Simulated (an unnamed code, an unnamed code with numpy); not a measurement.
# How the level of theory moves the band edges of ThSO

Wanted: gap, extrema and masses of ThSO under several levels of theory at one cell.

Main program and level: unnamed code; DFT PBEsol, scalar-relativistic, plane waves, PAW, in the first sound run; inputs show where later runs differ.

Most raw output is cut from this account.

In doubt: masses and optical values from hybrid runs of this build are listed as unsure (step 5), which bears on masses.

### 1. The starting structure

Symmetry: P4/nmm, No. 129, tetragonal system. Conventional cell: a = 3.963 Å, b = 3.963 Å, c = 6.746 Å, α = 90.00°, β = 90.00°, γ = 90.00°. Nearest to Th lie 4 O at 2.40 Å and 6 S at 2.99 to 3.73 Å. S has 6 Th at 2.99 to 3.73 Å nearest. Nearest to O lie 4 Th at 2.40 Å. Farther neighbours and most contacts between anions are not listed.

### 2. Run at the given cell

The cell keeps its given size, so that the results do not carry the functional's error in volume. The ions relax in it.

input.yaml reads:

```yaml
crystal:
  lattice:
    - [3.963, 0.0, 0.0]
    - [0.0, 3.963, 0.0]
    - [0.0, 0.0, 6.746]
  atoms:
    - { symbol: Th, position: [0.0, 0.5, 0.2] }
    - { symbol: Th, position: [0.5, 0.0, 0.8] }
    - { symbol: S, position: [0.0, 0.5, 0.647] }
    - { symbol: S, position: [0.5, 0.0, 0.353] }
    - { symbol: O, position: [0.0, 0.0, 0.0] }
    - { symbol: O, position: [0.5, 0.5, 0.0] }
kpoints:
  mp_grid: { grid: [8, 8, 4] }
hamiltonian:
  xc: pbesol
scf:
  occupations: { method: gaussian, width: 0.02 }
output:
  forces: true
  stress: true
  eigenvalues: true
  populations: true
  write_density: true
  write_potential: true
  elf: true
  volumetric_format: npy
relax:
  adjacent_minimum: "off"
  f_tol: 0.001
  max_steps: 60
```

Command:

```sh
> dft run input.yaml --threads 4 --pin off --max-ram 9216MiB --backend cpu --events-out ev --progress --plain --runs-dir out
```

Wall time 13 s (4 threads of Arm Neoverse V2, shared host); peak memory 0.51 GiB.

Relaxation path:

```tsv
step	energy less that of the first step (eV)	largest force component (eV/Å)
1	0.0000	0.4706
2	0.1146	1.0433
3	-0.0284	0.0187
4	-0.0285	0.0026
5	-0.0285	0.0007
```

Relaxation step 2 was tried and not accepted.

The run keeps the 16 symmetry operations that it works with, so distortions that break them were not tested.

The atoms that moved most (Å):

```tsv
atom	dx	dy	dz	length
S3	0.000	0.000	-0.057	0.057
S4	0.000	0.000	0.057	0.057
Th2	0.000	0.000	0.006	0.006
Th1	0.000	0.000	-0.006	0.006
```

This step gave:

| Item | Value |
| --- | --- |
| free energy | -29017.2708 eV |
| pressure | -2.946 GPa |
| energy per atom | -4836.2118 eV |
| volume per atom | 17.66 Å³/atom |
| VBM k | 0, 0, 0 |
| CBM k | 0, 0, 0 |
| gap on the ground-state mesh | 0.9826 eV |
| direct gap on the ground-state mesh | 0.9826 eV |

The relaxation ends 4.7 meV an atom lower, with a largest force component of 7.1e-4 eV/Å.

### 3. Curvature at the band edges

Central differences along 13 directions give the curvature at each extremum. Two step lengths are used, which the caption names.

input.yaml reads:

```yaml
crystal:
  lattice:
    - [3.963, 0.0, 0.0]
    - [0.0, 3.963, 0.0]
    - [0.0, 0.0, 6.746]
  atoms:
    - { symbol: Th, position: [0.0, 0.5, 0.1990942261] }
    - { symbol: Th, position: [0.5, 0.0, 0.8009057739] }
    - { symbol: S, position: [0.0, 0.5, 0.6385959824] }
    - { symbol: S, position: [0.5, 0.0, 0.3614040176] }
    - { symbol: O, position: [0.0, 0.0, 0.0] }
    - { symbol: O, position: [0.5, 0.5, 0.0] }
kpoints:
  mp_grid: { grid: [8, 8, 4] }
hamiltonian:
  xc: pbesol
scf:
  occupations: { method: gaussian, width: 0.01 }
  n_extra_bands: 12
output:
  eigenvalues: true
  eigenstates:
    kpoints:
      - [0.0, 0.0, 0.0]
      - [0.005045848, 0.0, 0.0]
      - [0.0, 0.005045848, 0.0]
      - [0.0, 0.0, 0.008589274]
      - [0.003567954, 0.003567954, 0.0]
      - [0.003567954, -0.003567954, 0.0]
      - [0.003567954, 0.0, 0.006073534]
      - [0.003567954, 0.0, -0.006073534]
      [... 98 more points cut here ...]
checkpoint:
  read: start.run
  write: ck
  compress: false
  write_wavefunctions: false
  write_every: 100000
```

The job ended after 5.6 s (4 threads; peak memory 0.48 GiB).

This step gave:

```
free energy                     : -29017.2709 eV
gap                             : 0.9826 eV
least direct gap at the extrema : 0.9826 eV
```

Principal masses from central differences at 0.008 and 0.03 1/Å; none where several bands meet, where no mass tensor could be fitted or where the gap at the point is too small for a parabola. Band extrema:

```tsv
band	point	k1	k2	k3	valleys in the zone	degeneracy	E - E_VBM (eV)	direct gap there (eV)	m1 (m_e)	m2 (m_e)	m3 (m_e)	DOS mass of one valley (m_e)	conductivity mass (m_e)	non-parabolicity (1/eV)
conduction	Γ	0	0	0	1	1	0.9826	0.9826	0.386	0.386	0.943	0.52	0.481	-
valence	Γ	0	0	0	1	2	0	0.9826	-	-	-	-	-	-
```

The refined gap is 0.983 eV, within a few meV of the value on the ground-state mesh. Spin–orbit coupling is left out, and with these heavy atoms it can move the edges and change the masses.

### 4. Ground state, HSE06

This step: DFT HSE06, scalar-relativistic, plane waves, PAW (unnamed code).

input.yaml reads:

```yaml
crystal:
  lattice:
    - [3.963, 0.0, 0.0]
    - [0.0, 3.963, 0.0]
    - [0.0, 0.0, 6.746]
  atoms:
    - { symbol: Th, position: [0.0, 0.5, 0.1990942261] }
    - { symbol: Th, position: [0.5, 0.0, 0.8009057739] }
    - { symbol: S, position: [0.0, 0.5, 0.6385959824] }
    - { symbol: S, position: [0.5, 0.0, 0.3614040176] }
    - { symbol: O, position: [0.0, 0.0, 0.0] }
    - { symbol: O, position: [0.5, 0.5, 0.0] }
kpoints:
  mp_grid: { grid: [6, 6, 4] }
hamiltonian:
  xc: hse06
scf:
  occupations: { method: gaussian, width: 0.01 }
output:
  forces: true
  stress: true
  eigenvalues: true
  populations: true
```

Wall time 63 s (4 threads); peak memory 3.8 GiB; 3.4 min of CPU time.

Numbers from this step:

- free energy: -29425.6449 eV
- pressure: -0.3781 GPa
- energy per atom: -4904.2741 eV
- gap on the ground-state mesh: 2.014 eV
- direct gap on the ground-state mesh: 2.014 eV

At this level the gap is 2.01 eV on the k-mesh of the self-consistent run, which can miss the band edges.

### 5. Hybrid levels at the extrema, HSE06

Exact exchange costs far more for each k-point, so these levels are solved only at the extrema found before and at a few neighbours for the electron mass.

input.yaml, as its differences from that of step 4:

```diff
@@ -18,6 +18,12 @@
   occupations: { method: gaussian, width: 0.01 }
+  n_extra_bands: 7
 output:
-  forces: true
-  stress: true
   eigenvalues: true
-  populations: true
+  eigenstates:
+    kpoints:
+      - [0.0, 0.0, 0.0]
+      - [0.0, 0.0, 0.0]
+      - [-0.016939273, 0.008432112, 0.0]
+      - [0.0, 0.0, 0.032209777]
+      - [0.016939273, -0.008432112, 0.0]
+      - [0.0, 0.0, -0.032209777]
```

The job ended after 1.9 min (4 threads; peak memory 4.2 GiB).

This step gave:

```
energy per atom : -4904.2742 eV
gap             : 2.014 eV
```

From the run's Fermi level; bands 1 to 24 are filled. Levels at the listed points:

```tsv
k1	k2	k3	band 22 (eV)	band 23 (eV)	band 24 (eV)	band 25 (eV)	band 26 (eV)	band 27 (eV)
0	0	0	-1.077	-1.007	-1.007	1.007	2.787	3.647
0	0	0	-1.077	-1.007	-1.007	1.007	2.787	3.647
-0.0169	0.0084	0	-1.081	-1.025	-1.011	1.017	2.791	3.643
0	0	0.0322	-1.088	-1.011	-1.011	1.011	2.782	3.647
0.0169	-0.0084	0	-1.081	-1.025	-1.011	1.017	2.791	3.643
0	0	-0.0322	-1.088	-1.011	-1.011	1.011	2.782	3.647
```

The gap goes from 0.98 eV at the first level to 2.01 eV, as exact exchange lowers the filled states against the empty ones.

### 6. The levels side by side

This step: a comparison of the levels above (unnamed code with numpy post-processing).

Conductivity masses. Electrons: from the curvature at the edge. Holes: thermal values at 300 K, over all valleys and branches. Hybrid rows hold curvatures from a few points. CPU times add up the ground-state, band and mass runs of each level on shared hosts; where the first level's ground state is a relaxation, they do not compare like with like.

```tsv
level	gap (eV)	VBM	CBM	electron conductivity mass (mₑ)	hole conductivity mass (mₑ)	CPU (s)
PBEsol, PAW	0.983	Γ	Γ	0.481	0.832	93
HSE06, PAW	2.014	Γ	Γ	0.43	-	632
```

### 7. Results

| Item | Value |
| --- | --- |
| PBEsol, PAW | gap 0.98 eV, Γ to Γ, electron conductivity mass 0.481 mₑ |
| HSE06, PAW | gap 2.01 eV, Γ to Γ, electron conductivity mass 0.43 mₑ |

In words: The electron mass moves less than the gap (0.43 to 0.48 mₑ), so the choice among these levels matters little for it. The hybrid's mass rests on level differences of a few meV at one step length, so it is rough. At the common cell the levels leave pressures from -2.9 to -0.4 GPa; each relaxed on its own would give another gap. All levels share one cell, so the differences come from the level of theory, and a little from the coarser k-mesh of the hybrid.

[Launcher and loader lines and one remark on files are left out of these logs.]

[Logs are printed without paths, hosts, clocks, repeated set-up lines and the standing remarks that a program may print on its own settings, such as how far it seeks lower states.]

[Hosts, paths, dates, database ids (printed as entryN), source tags and the programs' standing remarks are cut or masked in the printed files.]
